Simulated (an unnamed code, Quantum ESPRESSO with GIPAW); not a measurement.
## 31P and 27Al NMR of AlPO4, calculated

Aim: the magnetic shielding tensor of every site in AlPO4 and the field gradients at its nuclei.

Program: Quantum ESPRESSO with GIPAW 8.0dev (patched build). Level of theory: DFT, PBEsol, plane-wave PAW (pslibrary 1.0.0 recipes), scalar-relativistic, GIPAW; a patched development version of the program. Results are calculated unless marked as measured.

### 1. The starting structure

It takes space group P6_422 (No. 181, hexagonal). The conventional cell has a = 5.113 Å, b = 5.113 Å, c = 11.254 Å, α = 90.00°, β = 90.00°, γ = 120.00°. Nearest to P lie 4 O at 1.53 Å. Nearest to Al lie 4 O at 1.73 Å. O has 1 P at 1.53 Å and 1 Al at 1.73 Å nearest. Farther neighbours and most contacts between anions are not listed.

The cell is a computed entry of the Materials Project; it need not be the form that is stable at ambient conditions.

This structure had its atoms relaxed beforehand (DFT, PBEsol, plane-wave PAW (pslibrary 1.0.0 recipes), Quantum ESPRESSO with GIPAW), starting from the database entry, since shieldings follow bond lengths closely.

### 2. Ground state

GIPAW is a response on top of the ground state, so the wavefunctions come first. Their errors pass straight into the induced current, hence the tight threshold. No empty states are asked for: the response is solved without them. The mesh has a spacing of 0.48 Å⁻¹ at most. The PAW files were made with ld1.x from the pslibrary 1.0.0 recipes, with GIPAW reconstruction switched on.

File scf.in:

```
&control
  calculation = 'scf'
  prefix = 'x'
  outdir = './tmp/'
  pseudo_dir = './'
/
&system
  ibrav = 0
  nat = 18
  ntyp = 3
  ecutwfc = 55
  ecutrho = 330
  nbnd = 48
/
&electrons
  conv_thr = 1.0d-10
  mixing_beta = 0.7
  electron_maxstep = 100
/
ATOMIC_SPECIES
  P 30.974 P.pbesol-n-kjpaw_psl.1.0.0-gipaw.UPF
  Al 26.982 Al.pbesol-n-kjpaw_psl.1.0.0-gipaw.UPF
  O 15.999 O.pbesol-n-kjpaw_psl.1.0.0-gipaw.UPF
CELL_PARAMETERS angstrom
  5.11334357 0.00000000 0.00000000
  -2.55667178 4.42828543 0.00000000
  0.00000000 0.00000000 11.25435508
ATOMIC_POSITIONS crystal
  P 0.00000000 0.50000000 0.33333333
  P 0.50000000 0.50000000 0.66666667
  P 0.50000000 0.00000000 0.00000000
  Al 0.50000000 0.00000000 0.50000000
  Al 0.00000000 0.50000000 0.83333333
  Al 0.50000000 0.50000000 0.16666667
  O 0.22392560 0.80718318 0.92236688
  O 0.58325758 0.80718318 0.07763312
  O 0.58325758 0.77607440 0.58903354
  O 0.77607440 0.19281682 0.92236688
  O 0.19281682 0.77607440 0.41096646
  O 0.19281682 0.41674242 0.25570021
  O 0.80718318 0.22392560 0.41096646
  O 0.41674242 0.22392560 0.58903354
  O 0.41674242 0.19281682 0.07763312
  O 0.22392560 0.41674242 0.74429979
  O 0.80718318 0.58325758 0.25570021
  O 0.77607440 0.58325758 0.74429979
K_POINTS automatic
  3 3 2 0 0 0
```

Run with:

```console
mpirun -np 4 pw.x -nk 4 -in scf.in > scf.out
```

Output:

```text
using ibrav=0 with symmetry is DISCOURAGED, use correct ibrav instead

     bravais-lattice index     =            0
     lattice parameter (alat)  =       9.6628  a.u.
     unit-cell volume          =    1719.7202 (a.u.)^3
     number of atoms/cell      =           18
     number of atomic types    =            3
     number of electrons       =        96.00
     number of Kohn-Sham states=           48
     kinetic-energy cutoff     =      55.0000  Ry
     charge density cutoff     =     330.0000  Ry
     scf convergence threshold =      1.0E-10
     mixing beta               =       0.7000
     number of iterations used =            8  plain     mixing
     Exchange-correlation= SLA-PW-PSX-PSC
                           (   1   4  10   8   0   0   0)
[...]
P                 5.00    30.97400     P ( 1.00)
     Al                3.00    26.98200     Al( 1.00)
     O                 6.00    15.99900     O ( 1.00)

     12 Sym. Ops. (no inversion) found ( 8 have fractional translation)
[...]
number of k points=     6
[...]
Dense  grid:   173949 G-vectors     FFT dimensions: (  60,  60, 135)

     Smooth grid:    94817 G-vectors     FFT dimensions: (  45,  45, 108)

     Check: negative core charge=   -0.000003

     Initial potential from superposition of free atoms

     starting charge      95.9930, renormalised to      96.0000
     Starting wfcs are   72 randomized atomic wfcs

     Self-consistent Calculation

     iteration #  1     ecut=    55.00 Ry     beta= 0.70
     Davidson diagonalization with overlap
     ethr =  1.00E-02,  avg # of iterations =  2.0

     total energy              =    -770.09914528 Ry
     estimated scf accuracy    <       5.84894147 Ry

     iteration #  2     ecut=    55.00 Ry     beta= 0.70
     Davidson diagonalization with overlap
     ethr =  6.09E-03,  avg # of iterations =  7.0

     total energy              =    -773.77425318 Ry
     estimated scf accuracy    <       1.93806302 Ry

     iteration #  3     ecut=    55.00 Ry     beta= 0.70
     Davidson diagonalization with overlap
     ethr =  2.02E-03,  avg # of iterations =  4.2

     total energy              =    -773.89763053 Ry
     estimated scf accuracy    <       0.57254403 Ry

[...]
total energy              =    -774.29104832 Ry
[...]
iteration # 42     ecut=    55.00 Ry     beta= 0.70
     Davidson diagonalization with overlap
     ethr =  3.47E-13,  avg # of iterations =  4.2

     total energy              =    -774.29104832 Ry
     estimated scf accuracy    <          4.4E-10 Ry

     iteration # 43     ecut=    55.00 Ry     beta= 0.70
     Davidson diagonalization with overlap
     ethr =  3.47E-13,  avg # of iterations =  4.5

     End of self-consistent calculation
     [one-electron energies left out]

!    total energy              =    -774.29104832 Ry
     total all-electron energy =     -5305.273873 Ry
     estimated scf accuracy    <          1.0E-11 Ry

     The total energy is the sum of the following terms:
     one-electron contribution =    -259.94251338 Ry
     hartree contribution      =     179.87539034 Ry
     xc contribution           =    -111.49005553 Ry
     ewald contribution        =    -249.14142804 Ry
     one-center paw contrib.   =    -333.59244171 Ry

     convergence has been achieved in  43 iterations
[...]
JOB DONE.
```

The job ended after 4.6 min (4 MPI ranks of Arm Neoverse V1, shared host; peak memory 1.5 GiB; 18 min of CPU time).

It converged in 43 cycles to an estimated accuracy of 1e-11 Ry, on 6 irreducible k-points.

### 3. Magnetic response

A uniform field breaks periodicity, so gipaw.x applies it as a wave of small q and takes the limit. It solves for the first-order states, builds the induced current and gets the field at each nucleus by Biot–Savart; the PAW spheres add what the smooth waves miss near the nuclei. pawproj makes the reconstruction use the PAW data sets' own projectors.

File nmr.in:

```
&inputgipaw
  job = 'nmr'
  prefix = 'x'
  tmp_dir = './tmp/'
  restart_mode = 'from_scratch'
  verbosity = 'low'
  q_gipaw = 0.01
  spline_ps = .true.
  conv_threshold = 1.0d-11
  use_nmr_macroscopic_shape = .false.
  pawproj(1) = .true.
  pawproj(2) = .true.
  pawproj(3) = .true.
/
```

Run with:

```console
mpirun -np 4 gipaw.x -in nmr.in > nmr.out
```

Output:

```text
[banner, memory and clock lines left out]
[a note of our patched build left out]

     Parallelizing q-star over 1 images

     IMPORTANT: XC functional enforced from input :
     Exchange-correlation= PBESOL
                           (   1   4  10   8   0   0   0)
     Any further DFT definition will be discarded
     Please, verify this is what you really want

     Check: negative core charge=   -0.000003
[...]
WARNING: some symmetry operations do not permute x, y and z, so the susceptibility and the shape term are
     wrong: all shieldings move alike (in wurtzite BN nosym gave 13 and 6 ppm more at 3 and 6 points an axis).
     Run pw.x with nosym, and raise the mesh until the susceptibility stays

     alpha_pv=     40.6304 eV

     spline_ps is .false., expect some extrapolation errors

     q-space interpolation up to    66.00 Rydberg

     GIPAW job: nmr
     NMR macroscopic correction: no
[...]
Computing the magnetic susceptibility     isolve=0    ethr=  0.1000E-10
     Starting from scratch
     k-point #    1 of     6      pool #  1    cpu time:       2.2
[...]
End of magnetic susceptibility calculation

     f-sum rule (1st term):
           -90.7605          0.0000          0.0000
             0.0000        -90.7605         -0.0000
             0.0000          0.0000        -90.7602

     f-sum rule (2nd term):
            -2.1980          0.0000          0.0000
             0.0000         -2.1980          0.0000
            -0.0000         -0.0000         -2.1948

     f-sum rule (should be   -92.9499):
           -92.9585          0.0000          0.0000
             0.0000        -92.9585         -0.0000
            -0.0000         -0.0000        -92.9550

[... susceptibilities left out ...]
     Contributions to the NMR chemical shifts: -------------------------------

     Macroscopic shape contribution in ppm:                    0.00
             0.0000          0.0000          0.0000
             0.0000          0.0000          0.0000
             0.0000          0.0000          0.0000

     Core contribution in ppm:

     Atom  1  P   pos: ( -0.250000  0.433013  0.733659)  core sigma:         907.87
     Atom  2  P   pos: (  0.250000  0.433013  1.467318)  core sigma:         907.87
     Atom  3  P   pos: (  0.500000  0.000000  0.000000)  core sigma:         907.87
     Atom  4  Al  pos: (  0.500000  0.000000  1.100489)  core sigma:         765.91
     Atom  5  Al  pos: ( -0.250000  0.433013  1.834148)  core sigma:         765.91
     Atom  6  Al  pos: (  0.250000  0.433013  0.366830)  core sigma:         765.91
     Atom  7  O   pos: ( -0.179666  0.699041  2.030109)  core sigma:         270.50
     Atom  8  O   pos: (  0.179666  0.699041  0.170869)  core sigma:         270.50
     Atom  9  O   pos: (  0.195220  0.672100  1.296450)  core sigma:         270.50
     Atom 10  O   pos: (  0.679666  0.166984  2.030109)  core sigma:         270.50
     Atom 11  O   pos: ( -0.195220  0.672100  0.904528)  core sigma:         270.50
     Atom 12  O   pos: ( -0.015554  0.360910  0.562790)  core sigma:         270.50
     Atom 13  O   pos: (  0.695220  0.193925  0.904528)  core sigma:         270.50
     Atom 14  O   pos: (  0.304780  0.193925  1.296450)  core sigma:         270.50
     Atom 15  O   pos: (  0.320334  0.166984  0.170869)  core sigma:         270.50
     Atom 16  O   pos: (  0.015554  0.360910  1.638187)  core sigma:         270.50
     Atom 17  O   pos: (  0.515554  0.505116  0.562790)  core sigma:         270.50
     Atom 18  O   pos: (  0.484446  0.505116  1.638187)  core sigma:         270.50

     Bare contribution in ppm:

     Atom  1  P   pos: ( -0.250000  0.433013  0.733659)  bare sigma:         -38.69
[...]
Atom  2  P   pos: (  0.250000  0.433013  1.467318)  bare sigma:         -38.69
[...]
Atom  3  P   pos: (  0.500000  0.000000  0.000000)  bare sigma:         -38.69
[...]
Atom  4  Al  pos: (  0.500000  0.000000  1.100489)  bare sigma:         -16.87
[...]
Atom  5  Al  pos: ( -0.250000  0.433013  1.834148)  bare sigma:         -16.87
[...]
Atom  6  Al  pos: (  0.250000  0.433013  0.366830)  bare sigma:         -16.87
[...]
Atom  7  O   pos: ( -0.179666  0.699041  2.030109)  bare sigma:          53.89
[...]
Atom  8  O   pos: (  0.179666  0.699041  0.170869)  bare sigma:          53.89
[...]
Atom  9  O   pos: (  0.195220  0.672100  1.296450)  bare sigma:          53.89
[...]
Atom 10  O   pos: (  0.679666  0.166984  2.030109)  bare sigma:          53.89
[...]
Atom 11  O   pos: ( -0.195220  0.672100  0.904528)  bare sigma:          53.89
[...]
Atom 12  O   pos: ( -0.015554  0.360910  0.562790)  bare sigma:          53.89
[...]
Atom 13  O   pos: (  0.695220  0.193925  0.904528)  bare sigma:          53.89
[...]
Atom 14  O   pos: (  0.304780  0.193925  1.296450)  bare sigma:          53.89
[...]
Atom 15  O   pos: (  0.320334  0.166984  0.170869)  bare sigma:          53.89
[...]
Atom  5  Al  pos: ( -0.250000  0.433013  1.834148)  para_oo sigma:          -2.40
[...]
Atom  6  Al  pos: (  0.250000  0.433013  0.366830)  para_oo sigma:          -2.40
[...]
Atom  7  O   pos: ( -0.179666  0.699041  2.030109)  para_oo sigma:          -3.26
[...]
Atom  8  O   pos: (  0.179666  0.699041  0.170869)  para_oo sigma:          -3.26
[...]
Atom  9  O   pos: (  0.195220  0.672100  1.296450)  para_oo sigma:          -3.26
[...]
Atom 10  O   pos: (  0.679666  0.166984  2.030109)  para_oo sigma:          -3.26
[...]
Atom 11  O   pos: ( -0.195220  0.672100  0.904528)  para_oo sigma:          -3.26
[...]
Atom 12  O   pos: ( -0.015554  0.360910  0.562790)  para_oo sigma:          -3.26
[...]
Atom 13  O   pos: (  0.695220  0.193925  0.904528)  para_oo sigma:          -3.26
[...]
Atom 14  O   pos: (  0.304780  0.193925  1.296450)  para_oo sigma:          -3.26
[...]
Atom 15  O   pos: (  0.320334  0.166984  0.170869)  para_oo sigma:          -3.26
[...]
Atom 16  O   pos: (  0.015554  0.360910  1.638187)  para_oo sigma:          -3.26
[...]
Atom 17  O   pos: (  0.515554  0.505116  0.562790)  para_oo sigma:          -3.26
[...]
Atom 18  O   pos: (  0.484446  0.505116  1.638187)  para_oo sigma:          -3.26
[...]
Paramagnetic US L_R Q_R contribution in ppm:

     Atom  1  P   pos: ( -0.250000  0.433013  0.733659)  para_lq sigma:          24.46
[...]
Atom  2  P   pos: (  0.250000  0.433013  1.467318)  para_lq sigma:          24.46
[...]
Atom  3  P   pos: (  0.500000  0.000000  0.000000)  para_lq sigma:          24.46
[...]
Atom  4  Al  pos: (  0.500000  0.000000  1.100489)  para_lq sigma:          -0.84
[...]
Atom  5  Al  pos: ( -0.250000  0.433013  1.834148)  para_lq sigma:          -0.84
[...]
Atom  6  Al  pos: (  0.250000  0.433013  0.366830)  para_lq sigma:          -0.84
[...]
Atom  7  O   pos: ( -0.179666  0.699041  2.030109)  para_lq sigma:        -203.43
[...]
Atom  8  O   pos: (  0.179666  0.699041  0.170869)  para_lq sigma:        -203.43
[...]
Atom  9  O   pos: (  0.195220  0.672100  1.296450)  para_lq sigma:        -203.43
[...]
Atom 10  O   pos: (  0.679666  0.166984  2.030109)  para_lq sigma:        -203.43
[...]
Atom 11  O   pos: ( -0.195220  0.672100  0.904528)  para_lq sigma:        -203.43
[...]
Atom 12  O   pos: ( -0.015554  0.360910  0.562790)  para_lq sigma:        -203.43
[...]
Atom 13  O   pos: (  0.695220  0.193925  0.904528)  para_lq sigma:        -203.43
[...]
Atom 14  O   pos: (  0.304780  0.193925  1.296450)  para_lq sigma:        -203.43
[...]
Atom 15  O   pos: (  0.320334  0.166984  0.170869)  para_lq sigma:        -203.43
[...]
Atom 16  O   pos: (  0.015554  0.360910  1.638187)  para_lq sigma:        -203.43
[...]
Atom 17  O   pos: (  0.515554  0.505116  0.562790)  para_lq sigma:        -203.43
[...]
Atom 18  O   pos: (  0.484446  0.505116  1.638187)  para_lq sigma:        -203.43
[...]
Total NMR chemical shifts in ppm: ---------------------------------------
     (adopting the Simpson convention for anisotropy and asymmetry)-----------

     Atom  1  P   pos: ( -0.250000  0.433013  0.733659)  Total sigma:         315.66
           313.1511         -2.2276          0.0000
            -2.2276        315.7234         -0.0000
             0.0000         -0.0000        318.1175

     P       1    anisotropy:     -5.70    eta:    0.2917
[...]
Atom  2  P   pos: (  0.250000  0.433013  1.467318)  Total sigma:         315.66
[... its tensor is left out ...]
     Atom  3  P   pos: (  0.500000  0.000000  0.000000)  Total sigma:         315.66
[... its tensor is left out ...]
     Atom  4  Al  pos: (  0.500000  0.000000  1.100489)  Total sigma:         516.06
           511.6458          0.0000         -0.0000
             0.0000        517.8689         -0.0000
             0.0000          0.0000        518.6797

     Al      4    anisotropy:     -6.63    eta:    0.1835
[...]
Atom  5  Al  pos: ( -0.250000  0.433013  1.834148)  Total sigma:         516.06
[... its tensor is left out ...]
     Atom  6  Al  pos: (  0.250000  0.433013  0.366830)  Total sigma:         516.06
[... its tensor is left out ...]
     Atom  7  O   pos: ( -0.179666  0.699041  2.030109)  Total sigma:         187.27
           181.9555         29.5573         28.3095
            31.6721        192.6704         34.7960
            29.6154         33.9816        187.1731

     O       7    anisotropy:     94.66    eta:    0.0166
[...]
Atom  8  O   pos: (  0.179666  0.699041  0.170869)  Total sigma:         187.27
[... its tensor is left out ...]
     Atom  9  O   pos: (  0.195220  0.672100  1.296450)  Total sigma:         187.27
[... its tensor is left out ...]
     Atom 10  O   pos: (  0.679666  0.166984  2.030109)  Total sigma:         187.27
[... its tensor is left out ...]
     Atom 11  O   pos: ( -0.195220  0.672100  0.904528)  Total sigma:         187.27
[... its tensor is left out ...]
     Atom 12  O   pos: ( -0.015554  0.360910  0.562790)  Total sigma:         187.27
[... its tensor is left out ...]
     Atom 13  O   pos: (  0.695220  0.193925  0.904528)  Total sigma:         187.27
[... its tensor is left out ...]
     Atom 14  O   pos: (  0.304780  0.193925  1.296450)  Total sigma:         187.27
[... its tensor is left out ...]
     Atom 15  O   pos: (  0.320334  0.166984  0.170869)  Total sigma:         187.27
[... its tensor is left out ...]
     Atom 16  O   pos: (  0.015554  0.360910  1.638187)  Total sigma:         187.27
[... its tensor is left out ...]
     Atom 17  O   pos: (  0.515554  0.505116  0.562790)  Total sigma:         187.27
[... its tensor is left out ...]
     Atom 18  O   pos: (  0.484446  0.505116  1.638187)  Total sigma:         187.27
[... its tensor is left out ...]
```

Elapsed: 15 min, on 4 MPI ranks; peak memory 0.8 GiB.

The f-sum rule is met to 0.0086 of 92.9 (0.009 %). Converged shieldings require that this miss be small, but a small miss does not prove them. gipaw.x warns that with these symmetry operations the susceptibility and the shape term are unreliable; the other terms are not touched.

From the symmetric part of each tensor, with principal values σ11 ≤ σ22 ≤ σ33: σ_iso is their mean, the span is σ33 − σ11 and the skew 3(σ_iso − σ22)/span. (gipaw.x prints an anisotropy in another convention.)

```csv
site,atom no.,atoms in cell,σ_iso (ppm),span (ppm),skew
P,1,3,315.7,6.3,-0.65
Al,4,3,516.1,7.0,-0.77
O,7,12,187.3,95.2,0.98
```

The macroscopic shape term is switched off. For a spherical sample the valence susceptibility of this run would add about 7 ppm to every site, a rough estimate, since the susceptibility converges slowly and lacks part of the PAW terms, above all in hexagonal and trigonal cells. Differences within the crystal don't depend on it, but shieldings of different compounds can't be compared to better than a few ppm without it.

In this run the largest span is that of O (site symmetry 1), with principal values 155.2, 156.2 and 250.4 ppm.

How the isotropic values are made up (ppm). The core part is that of the free atom's core; bare is the current of the smooth valence states; the last two are what the PAW spheres add to the diamagnetic and the paramagnetic current:

| site | core | bare | reconstruction, dia | reconstruction, para |
| --- | --- | --- | --- | --- |
| P | 907.9 | -38.7 | -1.9 | -551.6 |
| Al | 765.9 | -16.9 | 2.4 | -235.4 |
| O | 270.5 | 53.9 | 18.5 | -155.6 |

(Part 1 of 2 ends here.)

[Banner, clock, file and message-heading lines were taken out of the pw.x and gipaw.x logs.]

[Logs are printed without paths, hosts, clocks, repeated set-up lines and the standing remarks that a program may print on its own settings, such as how far it seeks lower states.]

[Hosts, paths, dates, database ids (printed as entryN), source tags and the programs' standing remarks are cut or masked in the printed files.]

[Where no reference line passes its bar on scatter, no shift is given, so a measured shift of this compound may stand uncompared.]
